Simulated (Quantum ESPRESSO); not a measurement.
# InAs: the gap against the share of exact exchange

Aim: the gap of InAs for a series of mixing parameters, and the slope.

Calculated with Quantum ESPRESSO 7.5; DFT PBE, scalar-relativistic, plane waves, PseudoDojo norm-conserving pseudopotentials, table sr-pbe-0.4.1-standard, in the first sound run; inputs show where later runs differ.

The database entry behind the starting cell differs from later determinations by our own check (about 0.4 % short), so it need not match the best structure at ambient conditions.

## Step 1: The starting structure

Symmetry: F-43m, No. 216, cubic system. The conventional cell has a = 6.036 Å, b = 6.036 Å, c = 6.036 Å, α = 90.00°, β = 90.00°, γ = 90.00°. In has 4 As at 2.61 Å nearest. As has 4 In at 2.61 Å nearest. Farther neighbours are not listed.

## Step 2: Ground state

The semilocal ground state, on a finer mesh, as the point of departure.

scf.in

```
 &control
    calculation='scf',
    prefix='x',
    outdir='./tmp',
    pseudo_dir='./pseudo',
    tprnfor=.true.,
    tstress=.true.,
 /
 &system
    ibrav=0,
    nat=2,
    ntyp=2,
    ecutwfc=84.0,
    occupations='smearing',
    smearing='mv',
    degauss=0.02,
 /
 &electrons
    conv_thr=1.0d-12,
    mixing_beta=0.7,
    electron_maxstep=100,
 /
ATOMIC_SPECIES
 In    114.8180  In.upf
 As     74.9216  As.upf
CELL_PARAMETERS angstrom
     0.000000000    3.018000000    3.018000000
     3.018000000    0.000000000    3.018000000
     3.018000000    3.018000000    0.000000000
ATOMIC_POSITIONS crystal
 In     0.000000000   0.000000000   0.000000000
 As     0.750000000   0.750000000   0.750000000
K_POINTS automatic
 10 10 10 0 0 0
```

On the command line:

```
$ OMP_NUM_THREADS=1 mpirun -n 4 pw.x -nk 4 -in scf.in > scf.out
```

Output:

```text
Program PWSCF v.7.5

     This program is part of the open-source Quantum ESPRESSO suite
     for quantum simulation of materials; please cite
         "P. Giannozzi et al., J. Phys.:Condens. Matter 21 395502 (2009);
         "P. Giannozzi et al., J. Phys.:Condens. Matter 29 465901 (2017);
         "P. Giannozzi et al., J. Chem. Phys. 152 154105 (2020);
     in publications or presentations arising from this work. More details at

     Message from routine setup:
     using ibrav=0 with symmetry is DISCOURAGED, use correct ibrav instead

     G-vector sticks info
     --------------------
     sticks:   dense  smooth     PW     G-vecs:    dense   smooth      PW
     Sum        1507    1507    433                38709    38709    5985

     Using Slab Decomposition

     bravais-lattice index     =            0
     lattice parameter (alat)  =       8.0655  a.u.
     unit-cell volume          =     371.0089 (a.u.)^3
     number of atoms/cell      =            2
     number of atomic types    =            2
     number of electrons       =        28.00
     number of Kohn-Sham states=           18
     kinetic-energy cutoff     =      84.0000  Ry
     charge density cutoff     =     336.0000  Ry
     scf convergence threshold =      1.0E-12
     mixing beta               =       0.7000
     number of iterations used =            8  plain     mixing
     Exchange-correlation= PBE
                           (   1   4   3   4   0   0   0)

     celldm(1)=   8.065534  celldm(2)=   0.000000  celldm(3)=   0.000000
     celldm(4)=   0.000000  celldm(5)=   0.000000  celldm(6)=   0.000000

     crystal axes: (cart. coord. in units of alat)
               a(1) = (   0.000000   0.707107   0.707107 )
               a(2) = (   0.707107   0.000000   0.707107 )
               a(3) = (   0.707107   0.707107   0.000000 )

     reciprocal axes: (cart. coord. in units 2 pi/alat)
               b(1) = ( -0.707107  0.707107  0.707107 )
               b(2) = (  0.707107 -0.707107  0.707107 )
               b(3) = (  0.707107  0.707107 -0.707107 )

     PseudoPot. # 1 for In read from file:
     ./pseudo/In.upf
     Pseudo is Norm-conserving + core correction, Zval = 13.0
     Using radial grid of 1964 points,  6 beta functions with:
                l(1) =   0
                l(2) =   0
                l(3) =   1
                l(4) =   1
                l(5) =   2
                l(6) =   2

     PseudoPot. # 2 for As read from file:
     ./pseudo/As.upf
     Pseudo is Norm-conserving + core correction, Zval = 15.0
     Using radial grid of 1358 points,  6 beta functions with:
                l(1) =   0
                l(2) =   0
                l(3) =   1
                l(4) =   1
                l(5) =   2
                l(6) =   2

     atomic species   valence    mass     pseudopotential
     In               13.00   114.81800     In( 1.00)
     As               15.00    74.92160     As( 1.00)

     24 Sym. Ops. (no inversion) found

   Cartesian axes

     site n.     atom                  positions (alat units)
         1        In     tau(   1) = (   0.0000000   0.0000000   0.0000000  )
         2        As     tau(   2) = (   1.0606602   1.0606602   1.0606602  )

     number of k points=    47  Marzari-Vanderbilt smearing, width (Ry)=  0.0200
                       cart. coord. in units 2pi/alat
        k(    1) = (   0.0000000   0.0000000   0.0000000), wk =   0.0020000
        k(    2) = (   0.0707107   0.0707107  -0.0707107), wk =   0.0160000
        k(    3) = (   0.1414214   0.1414214  -0.1414214), wk =   0.0160000
        k(    4) = (   0.2121320   0.2121320  -0.2121320), wk =   0.0160000
        k(    5) = (   0.2828427   0.2828427  -0.2828427), wk =   0.0160000
        k(    6) = (  -0.3535534  -0.3535534   0.3535534), wk =   0.0080000
        k(    7) = (   0.1414214  -0.0000000   0.0000000), wk =   0.0120000
        k(    8) = (   0.2121320   0.0707107  -0.0707107), wk =   0.0480000
        k(    9) = (   0.2828427   0.1414214  -0.1414214), wk =   0.0480000
        k(   10) = (   0.3535534   0.2121320  -0.2121320), wk =   0.0480000
        k(   11) = (  -0.2828427  -0.4242641   0.4242641), wk =   0.0480000
        k(   12) = (  -0.2121320  -0.3535534   0.3535534), wk =   0.0480000
        k(   13) = (  -0.1414214  -0.2828427   0.2828427), wk =   0.0480000
        k(   14) = (  -0.0707107  -0.2121320   0.2121320), wk =   0.0480000
        k(   15) = (   0.0000000  -0.1414214   0.1414214), wk =   0.0240000
        k(   16) = (   0.2828427  -0.0000000   0.0000000), wk =   0.0120000
[...]
k(   40) = (   0.0000000  -0.2828427   0.4242641), wk =   0.0480000
        k(   41) = (  -0.1414214  -0.5656854   0.7071068), wk =   0.0480000
        k(   42) = (  -0.0707107  -0.4949747   0.6363961), wk =   0.0960000
        k(   43) = (   0.0000000  -0.4242641   0.5656854), wk =   0.0480000
        k(   44) = (  -0.7071068   0.1414214   0.0000000), wk =   0.0240000
        k(   45) = (  -0.1414214  -0.4242641   0.7071068), wk =   0.0480000
        k(   46) = (  -0.0707107  -0.3535534   0.6363961), wk =   0.0480000
        k(   47) = (  -0.7071068   0.2828427   0.0000000), wk =   0.0240000

     Dense  grid:    38709 G-vectors     FFT dimensions: (  48,  48,  48)

     Initial potential from superposition of free atoms

     starting charge      27.9959, renormalised to      28.0000
     Starting wfcs are   18 randomized atomic wfcs

     per-process dynamical memory:    44.4 Mb

     Self-consistent Calculation

     iteration #  1     ecut=    84.00 Ry     beta= 0.70
     Davidson diagonalization with overlap
     ethr =  1.00E-02,  avg # of iterations =  4.4

     Threshold (ethr) on eigenvalues was too large:
     Diagonalizing with lowered threshold

     Davidson diagonalization with overlap
     ethr =  2.47E-04,  avg # of iterations =  2.4

     WARNING: integrated charge=    28.00150668, expected=    28.00000000

     total energy              =    -345.04854497 Ry
     estimated scf accuracy    <       0.06962065 Ry

     iteration #  2     ecut=    84.00 Ry     beta= 0.70
     Davidson diagonalization with overlap
     ethr =  2.49E-04,  avg # of iterations =  2.1

     WARNING: integrated charge=    28.00265592, expected=    28.00000000

     total energy              =    -345.06374064 Ry
     estimated scf accuracy    <       0.01724618 Ry

     iteration #  3     ecut=    84.00 Ry     beta= 0.70
     Davidson diagonalization with overlap
     ethr =  6.16E-05,  avg # of iterations =  2.1

     WARNING: integrated charge=    28.00269193, expected=    28.00000000

[...]
WARNING: integrated charge=    28.00264480, expected=    28.00000000

     total energy              =    -345.06856800 Ry
     estimated scf accuracy    <          1.6E-11 Ry

     iteration # 10     ecut=    84.00 Ry     beta= 0.70
     Davidson diagonalization with overlap
     ethr =  1.00E-13,  avg # of iterations =  2.0

     End of self-consistent calculation

          k = 0.0000 0.0000 0.0000 (  4909 PWs)   bands (ev):

   -26.8780 -26.8780 -26.8780 -26.8694 -26.8694  -6.2751  -6.2751  -6.2751
    -6.1496  -6.1496  -3.7269   8.0018   8.1722   8.1722   8.1722  12.0936
    12.0936  12.0936

          k = 0.0707 0.0707-0.0707 (  4843 PWs)   bands (ev):

   -26.8780 -26.8779 -26.8779 -26.8694 -26.8694  -6.2884  -6.2712  -6.2712
    -6.1497  -6.1497  -3.6223   6.6639   8.0430   8.0430   9.1403  12.1627
    12.2841  12.2841

          k = 0.1414 0.1414-0.1414 (  4804 PWs)   bands (ev):

   -26.8780 -26.8779 -26.8779 -26.8694 -26.8694  -6.3213  -6.2617  -6.2617
    -6.1493  -6.1493  -3.3252   5.1739   7.7527   7.7527   9.4714  12.6655
    12.6655  12.8101

          k = 0.2121 0.2121-0.2121 (  4828 PWs)   bands (ev):

   -26.8780 -26.8778 -26.8778 -26.8694 -26.8694  -6.3593  -6.2517  -6.2517
    -6.1469  -6.1469  -2.8922   3.8119   7.4570   7.4570   9.3552  12.8872
    12.8872  13.9735

          k = 0.2828 0.2828-0.2828 (  4814 PWs)   bands (ev):

   -26.8780 -26.8777 -26.8777 -26.8693 -26.8693  -6.3882  -6.2453  -6.2453
    -6.1432  -6.1432  -2.4518   2.7874   7.2513   7.2513   9.2017  12.8899
    12.8899  14.8897

          k =-0.3536-0.3536 0.3536 (  4850 PWs)   bands (ev):

   -26.8780 -26.8777 -26.8777 -26.8693 -26.8693  -6.3989  -6.2433  -6.2433
    -6.1413  -6.1413  -2.2474   2.3841   7.1786   7.1786   9.1425  12.8619
    12.8619  15.0608

          k = 0.1414-0.0000 0.0000 (  4817 PWs)   bands (ev):

   -26.8780 -26.8779 -26.8779 -26.8695 -26.8694  -6.2969  -6.2675  -6.2675
    -6.1525  -6.1475  -3.5876   6.5857   7.8068   7.8068   9.5785  11.6125
    12.6096  12.6096

          k = 0.2121 0.0707-0.0707 (  4833 PWs)   bands (ev):

   -26.8780 -26.8779 -26.8778 -26.8695 -26.8694  -6.3238  -6.2596  -6.2578
    -6.1550  -6.1454  -3.3549   5.4855   7.4673   7.5134  10.0996  11.5633
    13.1073  13.1248

          k = 0.2828 0.1414-0.1414 (  4813 PWs)   bands (ev):

[...]
13.4117  13.5790

          k = 0.3536 0.2121-0.2121 (  4823 PWs)   bands (ev):

[...]
13.3821  14.3584

          k =-0.2828-0.4243 0.4243 (  4825 PWs)   bands (ev):

[...]
13.2205  15.1982

          k =-0.2121-0.3536 0.3536 (  4822 PWs)   bands (ev):

[...]
13.0848  15.1062

          k =-0.1414-0.2828 0.2828 (  4817 PWs)   bands (ev):

[...]
12.9548  14.1188

          k =-0.0707-0.2121 0.2121 (  4814 PWs)   bands (ev):

[...]
12.6907  13.4113

          k = 0.0000-0.1414 0.1414 (  4823 PWs)   bands (ev):

[...]
12.3542  12.9932

          k = 0.2828-0.0000 0.0000 (  4829 PWs)   bands (ev):

[...]
13.7772  13.7772

          k = 0.3536 0.0707-0.0707 (  4831 PWs)   bands (ev):

[...]
k = 0.4243 0.1414-0.1414 (  4807 PWs)   bands (ev):

[...]
k =-0.2121-0.4950 0.4950 (  4829 PWs)   bands (ev):

[...]
k =-0.1414-0.4243 0.4243 (  4829 PWs)   bands (ev):

[...]
k =-0.0707-0.3536 0.3536 (  4816 PWs)   bands (ev):

[...]
k = 0.0000-0.2828 0.2828 (  4796 PWs)   bands (ev):

[...]
k = 0.4243 0.0000-0.0000 (  4821 PWs)   bands (ev):

[...]
k = 0.4950 0.0707-0.0707 (  4822 PWs)   bands (ev):

[...]
k =-0.1414-0.5657 0.5657 (  4828 PWs)   bands (ev):

[...]
k =-0.0707-0.4950 0.4950 (  4831 PWs)   bands (ev):

[...]
k =-0.0000-0.4243 0.4243 (  4828 PWs)   bands (ev):

[...]
k = 0.5657-0.0000 0.0000 (  4820 PWs)   bands (ev):

[...]
k =-0.0707-0.6364 0.6364 (  4834 PWs)   bands (ev):

[...]
k = 0.0000-0.5657 0.5657 (  4832 PWs)   bands (ev):

[...]
k =-0.7071 0.0000 0.0000 (  4800 PWs)   bands (ev):

[...]
k = 0.2828 0.1414 0.0000 (  4821 PWs)   bands (ev):

[...]
k = 0.3536 0.2121-0.0707 (  4817 PWs)   bands (ev):

[...]
k =-0.2828-0.4243 0.5657 (  4825 PWs)   bands (ev):

[...]
k =-0.2121-0.3536 0.4950 (  4832 PWs)   bands (ev):

[...]
k = 0.4243 0.1414-0.0000 (  4805 PWs)   bands (ev):

[...]
k =-0.2121-0.4950 0.6364 (  4821 PWs)   bands (ev):

[...]
k =-0.1414-0.4243 0.5657 (  4814 PWs)   bands (ev):

[...]
k =-0.0707-0.3536 0.4950 (  4835 PWs)   bands (ev):

[...]
k = 0.0000-0.2828 0.4243 (  4822 PWs)   bands (ev):

[...]
13.0466  14.7973

          k =-0.1414-0.5657 0.7071 (  4829 PWs)   bands (ev):

[...]
14.8245  16.5731

          k =-0.0707-0.4950 0.6364 (  4825 PWs)   bands (ev):

[...]
14.5295  15.9010

          k = 0.0000-0.4243 0.5657 (  4822 PWs)   bands (ev):

[...]
14.0808  15.0515

          k =-0.7071 0.1414 0.0000 (  4824 PWs)   bands (ev):

   -26.8783 -26.8775 -26.8774 -26.8695 -26.8690  -6.4509  -6.2026  -6.1972
    -6.1796  -6.1308  -1.6848   2.3616   5.5969   5.6187  10.3381  10.8112
    16.0887  16.2828

          k =-0.1414-0.4243 0.7071 (  4852 PWs)   bands (ev):

   -26.8780 -26.8778 -26.8775 -26.8694 -26.8691  -6.4279  -6.2258  -6.2066
    -6.1652  -6.1397  -1.8466   2.6368   5.1194   5.9084  11.8928  11.9963
    13.1455  15.8196

          k =-0.0707-0.3536 0.6364 (  4822 PWs)   bands (ev):

   -26.8779 -26.8779 -26.8775 -26.8694 -26.8691  -6.4310  -6.2262  -6.2035
    -6.1634  -6.1419  -1.7201   2.5048   4.9989   5.7156  11.9490  12.5036
    13.3981  14.7667

          k =-0.7071 0.2828 0.0000 (  4822 PWs)   bands (ev):

   -26.8780 -26.8777 -26.8774 -26.8694 -26.8691  -6.4374  -6.2208  -6.2000
    -6.1675  -6.1393  -1.6556   2.4443   5.2551   5.3283  11.8178  12.0573
    13.9403  14.6773

     the Fermi energy is     8.7895 ev

     WARNING: integrated charge=    28.00264481, expected=    28.00000000

!    total energy              =    -345.06856801 Ry
     estimated scf accuracy    <          3.6E-13 Ry
     smearing contrib. (-TS)   =       0.00001069 Ry
     internal energy E=F+TS    =    -345.06857870 Ry

     The total energy is F=E-TS. E is the sum of the following terms:
     one-electron contribution =    -176.19869138 Ry
     hartree contribution      =     104.58161432 Ry
     xc contribution           =     -87.66167123 Ry
     ewald contribution        =    -185.78983041 Ry

     convergence has been achieved in  10 iterations

     Forces acting on atoms (cartesian axes, Ry/au):

     atom    1 type  1   force =     0.00000000    0.00000000   -0.00000000
     atom    2 type  2   force =     0.00000000   -0.00000000    0.00000000

     Total force =     0.000000     Total SCF correction =     0.000000

     Computing stress (Cartesian axis) and pressure

          total   stress  (Ry/bohr**3)                   (kbar)     P=       44.53
   0.00030269  -0.00000000  -0.00000000           44.53       -0.00       -0.00
  -0.00000000   0.00030269  -0.00000000           -0.00       44.53       -0.00
  -0.00000000  -0.00000000   0.00030269           -0.00       -0.00       44.53

     Writing all to output data dir ./tmp/x.save/ :
     XML data file, charge density, pseudopotentials, collected wavefunctions

   JOB DONE.
```

Run time: 17 s. Hardware: 4 MPI ranks of Arm Neoverse V2, shared host; peak memory 0.1 GiB; 67 s of CPU time.

This step gave:

```
free energy                  : -4694.8970 eV
energy per atom              : -2347.4485 eV
volume per atom              : 27.49 Å³
pressure                     : 4.453 GPa
gap on the ground-state mesh : 0 eV
```

The run ends at a pressure of 4.45 GPa.

(Part 1 of 3 ends here.)

[Launcher and loader lines and one remark on files are left out of these logs.]

[Logs are printed without paths, hosts, clocks, repeated set-up lines and the standing remarks that a program may print on its own settings, such as how far it seeks lower states.]

[Hosts, paths, dates, database ids (printed as entryN), source tags and the programs' standing remarks are cut or masked in the printed files.]
